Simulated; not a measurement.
# The vacancy V_O in SrO (Fm-3m) at charge 0, part 2 of 2

One charge state (0) of a vacancy in SrO (Fm-3m), run in a cell of 54 host atoms with 1 O taken out.

Plane-wave PAW DFT, r2SCAN; relaxation and single points of a defect supercell.

So far: The starting structure; Geometry, r2SCAN.

### Step 3. Single point

Level of this step: plane-wave PAW DFT, r2SCAN; single point of a neutral defect supercell on the structure relaxed with r2SCAN; PAW set soft_1.

The relaxed structure is kept and the sampling changed to a 2×2×2 shifted mesh. This run also reports how far each state near the gap is spread, and the spin density at the nuclei.

The sampling is now a 2×2×2 shifted mesh.

The input, q0_M2.point/input.yaml:

```yaml
crystal:
  checkpoint: "../q0_M2.relax.run"
  host: checkpoint
basis:
  ecutwfc: 500
  xc_grid: 2
hamiltonian:
  xc: r2scan
  pseudopotentials: { kind: paw, paw: { folder: soft_1 } }
kpoints:
  mp_grid: { grid: [2, 2, 2], shift: [0.5, 0.5, 0.5] }
magnetization:
  spin_polarized: true
  initial_magnetization: 2
  spin_locking: { lock_magnetization: hard }
scf:
  occupations: { method: fermi_dirac, width: 0.01 }
  max_iter: 60
output:
  forces: true
  eigenvalues: true
  charged_corrections:
    epsilon: 3.86
    static_epsilon: 21.43
    defect_position: [0.666667, 0.666667, 0.333333]
  eigenstates: { localisation: true }
  populations: true
  efg: {}
  band_densities: [{ bands: [v1, v1] }, { bands: [c1, c1] }]
  write_density: true
  write_potential: true
  volumetric_format: npy
checkpoint:
  read: "../q0_M2.relax.run"
  write: "../q0_M2.point.run"
  compress: false
  write_wavefunctions: false
  write_every: 100000
```

Run with:

```console
$ dft run input.yaml --threads 4 --pin off --max-ram 15073MiB --backend cpu --events-out ev --progress --plain --runs-dir out
```

Numbers of over 12 decimals in the logs are rounded to 6 here.

The program printed:

```text
[...]
crystal.checkpoint: the structure is that of <dir>, a `relax` run, at its step 4: its result, under r2scan at a charge of 0 e; 53 atoms read, 0 with a starting moment; crystal.structure_sha256 for this input is
Sr: output.efg is read without spin–orbit coupling, which moves field gradients at and beside such atoms by some per cent and up to a factor of two; PAW files take it under magnetization.noncollinear and magnetization.spin_orbit
[...]
Crystal: 53 atoms, lattice volume = 846.519 Å³
Basis set: ecut = 500 eV, 21595 PW (Γ), exchange–correlation on 160×160×160 points (8 copies of the dense FFT grid, shifted against one another)
Bands: 267, of which v1, the nominal top of the filled ones, is band 213 counted from 1 (212 counted from 0)
Symmetry: 1 space group operations
[...]
k-points: 4 of 8 (time reversal used)
[...]
Stability of the state it starts from, as read at its close in the collinear treatment: not read, because the mixer in use, unlike msr1, does not test its closes by its own steps (another_mixer); its run was given moments
Starting moments: Σ|m| = 2 μB on 53 of 53 sites; this step starts from the density that it was given
[...]
SCF iter  10: F=-110854.824103 eV  HF=-110854.824103 eV  |F-HF|=1.35e-9  |Δ(HF+E_count)|=   3.10e-8  Δρ=8.93e-7 (↑8.86e-7 ↓8.93e-7)  dr2=1.42e-8  dr2_τ=3.37e-10  dr2_m=3.19e-11  M=2.000 μB ∫|m|=2.078 μB  ethr=1.04e-11  ⟨swp⟩=8.5  Hψ=12544  notcnv=0
SCF 1 converged in 10 iterations: F = -110854.824103 eV  dr2 = 1.42e-8
[...]
this state was not tested for a lower state beside it, because the mixer in use, unlike msr1, does not test its closes by its own steps (another_mixer; see scf.mixing.algorithm and scf.lower_state_search)
SCF converged after 10 iterations
Magnetization: 2.0000 μB (214.0000 up, 212.0000 down)
Absolute magnetization: 2.0731 μB (∫|ρ↑−ρ↓|, with the PAW one-centre terms)
[...]
Per-site moments (μB) at R_I (Å): [(0.00917157, 1.028417), (0.00586287, 0.998644), (0.0091945, 1.029252), [... 50 left out ...]
Free energy (F): -110854.824103 eV
[...]
Internal energy: -110854.821410 eV  (E = F + TS)
E sigma→0 (E₀):  -110854.822756 eV
Entropy (-TS):   -0.002693 eV (-0.051 meV/atom)
Fermi energy:    12.396854 (↑ 12.687270, ↓ 10.274576) eV
[...]
--- Forces (eV/Å), atoms counted from 1 ---
  atom   1  Sr     0.04273888     0.04086379    -0.06410952
  atom   2  O      0.00069101     0.00433995     0.03776248
  [... 7 atoms left out ...]
  atom  10  O      0.00542518    -0.00878207    -0.00747727
  [... 11 atoms left out ...]
  atom  22  O     -0.00644610     0.00744650    -0.00925066
  [... 4 atoms left out ...]
  atom  27  Sr     0.04569995     0.04696437    -0.00971378
  [... 3 atoms left out ...]
  atom  31  Sr     0.05390146    -0.02287111     0.04160489
  [... 1 atom left out ...]
  atom  33  Sr     0.01029705    -0.03325636    -0.04575154
  [... 2 atoms left out ...]
  atom  36  O      0.01527737    -0.00115119    -0.01792012
  [... 6 atoms left out ...]
  atom  43  Sr    -0.01882720     0.05269787     0.03852370
  [... 1 atom left out ...]
  atom  45  Sr    -0.03347580     0.00624320    -0.04717583
  [... 2 atoms left out ...]
  atom  48  O     -0.00452111     0.01446092    -0.01050572
  atom  49  Sr    -0.05736154    -0.06347376     0.04809586
  [... 4 atoms left out ...]
  max |Σ_I F_I| component: 6.76e-3 eV/Å
--- PAW observables at the nuclei: V_zz in 10²¹ V/m², potentials from the cell's mean, atoms counted from 1 ---
  [... 18 lines on atoms farther from the defect left out ...]
  atom  10  O  V_zz =    +0.465473   η = 0.2089   by run symmetry: allowed
            electrostatic potential = -627.213257 V   contact ρ = 2155.592514 e/Å³   contact ρ_s (e/Å³): all electrons +0.006722, valence +0.005450
  [... 22 lines on atoms farther from the defect left out ...]
  atom  22  O  V_zz =    +0.463499   η = 0.2028   by run symmetry: allowed
[...]
atom  27  Sr V_zz =    +9.367459   η = 0.0043   by run symmetry: allowed
[...]
atom  31  Sr V_zz =    +9.216282   η = 0.0100   by run symmetry: allowed
[...]
atom  33  Sr V_zz =    +9.324702   η = 0.0196   by run symmetry: allowed
[...]
atom  36  O  V_zz =    +0.444192   η = 0.0755   by run symmetry: allowed
[...]
atom  43  Sr V_zz =    +9.177363   η = 0.0091   by run symmetry: allowed
[...]
atom  45  Sr V_zz =    +9.294597   η = 0.0117   by run symmetry: allowed
[...]
atom  48  O  V_zz =    +0.444894   η = 0.0878   by run symmetry: allowed
[...]
atom  49  Sr V_zz =    +9.222043   η = 0.0045   by run symmetry: allowed
[...]
--- Band table (eV; the first three rows and the last of 8) ---
[...]
[... further k-points left out ...]
--- Löwdin populations: 53 sites ---
  site symbol       q [e]    m [muB]
     0     Sr      8.3190     0.0015
     1      O      7.3796     0.0060
  [... 7 atoms left out ...]
     9      O      7.3872     0.0031
  [... 11 atoms left out ...]
    21      O      7.3872     0.0031
  [... 4 atoms left out ...]
    26     Sr      8.3775     0.0850
  [... 3 atoms left out ...]
    30     Sr      8.3786     0.0858
  [... 1 atom left out ...]
    32     Sr      8.3778     0.0852
  [... 2 atoms left out ...]
    35      O      7.3871     0.0031
  [... 6 atoms left out ...]
    42     Sr      8.3787     0.0858
  [... 1 atom left out ...]
    44     Sr      8.3778     0.0852
  [... 2 atoms left out ...]
    47      O      7.3871     0.0031
    48     Sr      8.3791     0.0864
  [... 4 atoms left out ...]
  spilling = 0.021088 (of n_electrons = 426.000000)
--- Band densities, each state counted as filled ---
  window                                       electrons  max residual (eV)  cut levels
  bands: [v1, v1]                    1.000000 + 1.000000             4.0e-4           0
  bands: [c1, c1]                    1.000000 + 1.000000             4.4e-4           0
```

It took 4.2 min on 4 threads of Arm Neoverse V2, shared host; peak memory 5.9 GiB; 15 min of CPU time.

Under r2SCAN at a 2×2×2 shifted mesh the largest force component on this structure is 0.10 eV/Å, so it isn't at rest in these settings.

From eigenstates.tsv, first k-point; energies on the run's zero. The participation number counts the atoms that a state is spread over, of 53; bands count from 0.

| spin | band | energy (eV) | occupation | participation | largest share on | share |
| --- | --- | --- | --- | --- | --- | --- |
| down | 206 | 8.330 | 1.00 | 21.7 | O28 | 0.08 |
| down | 207 | 8.355 | 1.00 | 21.2 | O32 | 0.09 |
| down | 208 | 8.357 | 1.00 | 21.1 | O28 | 0.10 |
| down | 209 | 8.382 | 1.00 | 18.7 | O4 | 0.10 |
| down | 210 | 8.408 | 1.00 | 19.6 | O28 | 0.08 |
| down | 211 | 8.409 | 1.00 | 18.7 | O28 | 0.10 |
| down | 212 | 12.121 | 0.00 | 9.1 | Sr49 | 0.14 |
| down | 213 | 12.745 | 0.00 | 47.5 | Sr5 | 0.03 |
| down | 214 | 12.758 | 0.00 | 48.6 | Sr49 | 0.03 |
| down | 215 | 12.762 | 0.00 | 48.6 | Sr27 | 0.03 |
| down | 216 | 13.277 | 0.00 | 48.2 | Sr5 | 0.03 |
| up | 208 | 8.354 | 1.00 | 20.9 | O28 | 0.10 |
| up | 209 | 8.380 | 1.00 | 18.6 | O4 | 0.10 |
| up | 210 | 8.407 | 1.00 | 19.5 | O28 | 0.08 |
| up | 211 | 8.408 | 1.00 | 18.6 | O28 | 0.10 |
| up | 212 | 10.358 | 1.00 | 8.5 | Sr49 | 0.14 |
| up | 213 | 12.672 | 0.82 | 46.0 | Sr5 | 0.04 |
| up | 214 | 12.709 | 0.10 | 48.4 | Sr49 | 0.03 |
| up | 215 | 12.712 | 0.08 | 48.3 | Sr45 | 0.03 |
| up | 216 | 13.215 | 0.00 | 45.2 | Sr25 | 0.04 |
| up | 217 | 13.225 | 0.00 | 48.0 | Sr49 | 0.03 |
| up | 218 | 13.228 | 0.00 | 47.8 | Sr49 | 0.03 |

Valence electrons by atom (Löwdin), nearest atoms first, with the excess over far atoms of the same element, which can also hold differences between inequivalent host sites (the log counts sites from 0):

| atom | distance from the centre (Å) | electrons | excess |
| --- | --- | --- | --- |
| Sr27 | 2.57 | 8.378 | 0.059 |
| Sr33 | 2.58 | 8.378 | 0.059 |
| Sr31 | 2.58 | 8.379 | 0.060 |
| Sr43 | 2.58 | 8.379 | 0.060 |
| Sr45 | 2.58 | 8.378 | 0.059 |
| Sr49 | 2.58 | 8.379 | 0.060 |
| O36 | 3.50 | 7.387 | 0.004 |
| O48 | 3.50 | 7.387 | 0.004 |

The atoms' spheres hold 0.42 of the 2 μB, none over 0.04 μB.

Isotropic hyperfine couplings from the contact spin densities (Fermi contact term with core polarisation, no dipolar part), the largest:

| atom | isotope | distance from the centre (Å) | contact spin density (e/Å³) | A (MHz) |
| --- | --- | --- | --- | --- |
| Sr49 | 87Sr | 2.58 | 1.74 | -25.0 |
| Sr31 | 87Sr | 2.58 | 1.72 | -24.8 |
| Sr43 | 87Sr | 2.58 | 1.72 | -24.8 |
| Sr33 | 87Sr | 2.58 | 1.70 | -24.5 |
| Sr45 | 87Sr | 2.58 | 1.70 | -24.5 |
| Sr27 | 87Sr | 2.57 | 1.70 | -24.4 |
| O2 | 17O | 5.00 | 0.0474 | -2.1 |
| O30 | 17O | 4.98 | 0.0473 | -2.1 |
| O8 | 17O | 5.00 | 0.0470 | -2.1 |
| O24 | 17O | 4.99 | 0.0470 | -2.1 |

Spin density in the ac plane at fractional y = 0.667, through the centre, with atoms of O within 0.45 Å of it.

Ten even steps from '0' (-0.003 e/Å³) to '9' (0.087 e/Å³), each cell a mean:
```
000000000000000000000000000000
000000000000000000000000000000
000000000000000000000000000000
000000000000000000000000000000
000000000000000000000000000000
000000000000000000000000000000
000000000000000000000000000000
000000000000000000000000000000
000000000000000000000000000000
000000000000000000000000000000
000000000000000000000000000000
000000000000000112111000000000
000000000000001234433210000000
000000000000001246665421000000
000000000000001246898753100000
000000000000001246899974210000
000000000000000125789986310000
000000000000000013467876421000
000000000000000001235554321000
000000000000000000112333211000
000000000000000000000111110000
000000000000000000000000000000
000000000000000000000000000000
000000000000000000000000000000
```
Columns run along a (10.6 Å), rows up along c (10.6 Å). Atoms in or near the plane, at fractional coordinates: O at (0.00, 0.00), O at (0.00, 0.33), O at (0.00, 0.67), O at (0.33, 0.00), O at (0.34, 0.33), O at (0.34, 0.66), O at (0.67, 0.00), O at (0.67, 0.66).

Electrostatic potential energy in the ac plane at fractional y = 0.667, through the centre, with atoms of O within 0.45 Å of it. With pseudopotentials it is smooth inside the atoms' cores, unlike the true potential.

Ten even steps from '0' (-26 eV) to '9' (13 eV), each cell a mean:
```
016999998200699999830069999983
768999999965899999997689999999
999999999999999999999999999999
999999999999999999999999999999
999999999999999999999999999999
999999999999999999999999999999
489999995248999999525899999942
028999994002899999300389999940
006999998300599999820069999983
658999999965799999996589999999
999999999999999999999999999999
999999999999999999999999999999
999999999999999999999999999999
999999999999999999999999999999
489999995248999999999999999942
038999994002899999999999999930
006999998300599999999999999982
658999999965899999999999999999
999999999999999999999999999999
999999999999999999999999999999
999999999999999999999999999999
999999999999999999999999999999
489999994248999999424899999942
028999994002899999400289999930
```
Columns run along a (10.6 Å; values clipped at the 3rd and 97th percentile), rows up along c (10.6 Å). Atoms in or near the plane, at fractional coordinates: O at (0.00, 0.00), O at (0.00, 0.33), O at (0.00, 0.67), O at (0.33, 0.00), O at (0.34, 0.33), O at (0.34, 0.66), O at (0.67, 0.00), O at (0.67, 0.66).

Valence density in the ac plane at fractional y = 0.667, through the centre, with atoms of O within 0.45 Å of it. It is the smooth field of the valence electrons, not physical close to the nuclei.

Ten steps, logarithmic in the rise over the least value, from '0' (0.1 e/Å³) to '9' (7.0 e/Å³), each cell a mean:
```
986310025898631002579863100258
665310012466531001246653100124
233210000123321000012332100001
001000000001110000000011000000
000000111100000011110000001121
320000134432000023443100012344
752100246775210024787420002478
985200147998520014799852001479
986310025899631002589863100258
665310012467531001246653100124
233210000123321000012332100001
011100000001110000000111000000
000000112100000000000000001121
310000234432100000000000012344
752100247875210000000000012478
985200147998520000000000002479
986310025798631000000000000258
665310012466531000000000000124
233210000123321000000000000001
011100000001110000000000000000
000000112100000011211000001121
320001234432000123443200012344
752100247875210024787521012578
985200147998520014799852001479
```
Columns run along a (10.6 Å), rows up along c (10.6 Å). Atoms in or near the plane, at fractional coordinates: O at (0.00, 0.00), O at (0.00, 0.33), O at (0.00, 0.67), O at (0.33, 0.00), O at (0.34, 0.33), O at (0.34, 0.66), O at (0.67, 0.00), O at (0.67, 0.66).

From the caveats of place-levels on the r2SCAN run of this state at a 2×2×2 shifted mesh, each cut to its opening words:

- charge 0 (2 μB): its alignment with the host at atomic sites is doubtful: the cell is too small to show whether the defect's potential has decayed: take a larger one
- charge 0 (2 μB): its moments are held at its close (magnetization.spin_locking), by a field of 0.283 eV a Bohr magneton, and its energy and levels are of the state that this [...]
- charge 0 (2 μB): flagged: stability check not made

### Step 4. Summary of results

* charge: 0
* total moment: 2.00 μB, locked in the input
* energy over the lowest state of this charge, uncorrected: 0.41 eV
* energy gained in the first finished relaxation of this state as set up: 0.89 eV, from the randomly displaced start
* largest displacement from the ideal sites: 0.07 Å
* atoms nearest to the centre: Sr 2.57, Sr 2.58, Sr 2.58, Sr 2.58, Sr 2.58, Sr 2.58 Å
* states at the filling edge: filled in part

At charge 0 the cell relaxes by 0.89 eV from its start (a figure that depends in part on that start) in its first finished relaxation; after the last one (r2SCAN) atoms stand up to 0.07 Å from the ideal sites. place-levels (r2SCAN) holds charge 0 at 0 μB (lowest) and 2 μB (0.41 eV over the lowest), and puts (+1/0) at 3.52 eV and (0/−1) at 3.78 eV (with band filling) above the valence top, with a gap of 3.74 eV. Another run of this charge, with another spin or start, lies 0.41 eV lower under r2SCAN at a 2×2×2 shifted mesh, so this is not the ground state. The energy fell by 0.888 eV from the randomly displaced start; against the sites as typed, Sr45 ends farthest off, by 0.07 Å, once the mean shift is taken out. Under r2SCAN at a 2×2×2 shifted mesh, some levels at the filling edge are filled in part, under a smearing of 0.01 eV. Under r2SCAN the spin or a carrier reads as spread out; as far as it is, those hyperfine couplings shrink as the cell grows and aren't those of a centre alone. What this leaves open: r2SCAN makes the gap too small and tends to spread out bound carriers; force components of up to 0.10 eV/Å remain in a run at the final settings.

[Logs are printed without paths, hosts, clocks, repeated set-up lines and the standing remarks that a program may print on its own settings, such as how far it seeks lower states.]

[Hosts, paths, dates, database ids (printed as entryN), source tags and the programs' standing remarks are cut or masked in the printed files.]

[A defect's name tells the site on which it was built; relaxed atoms can leave that site.]

[For some hosts the program warned that the k-mesh of the response run may be too coarse for force constants and the static dielectric constant; such warnings are not shown here.]
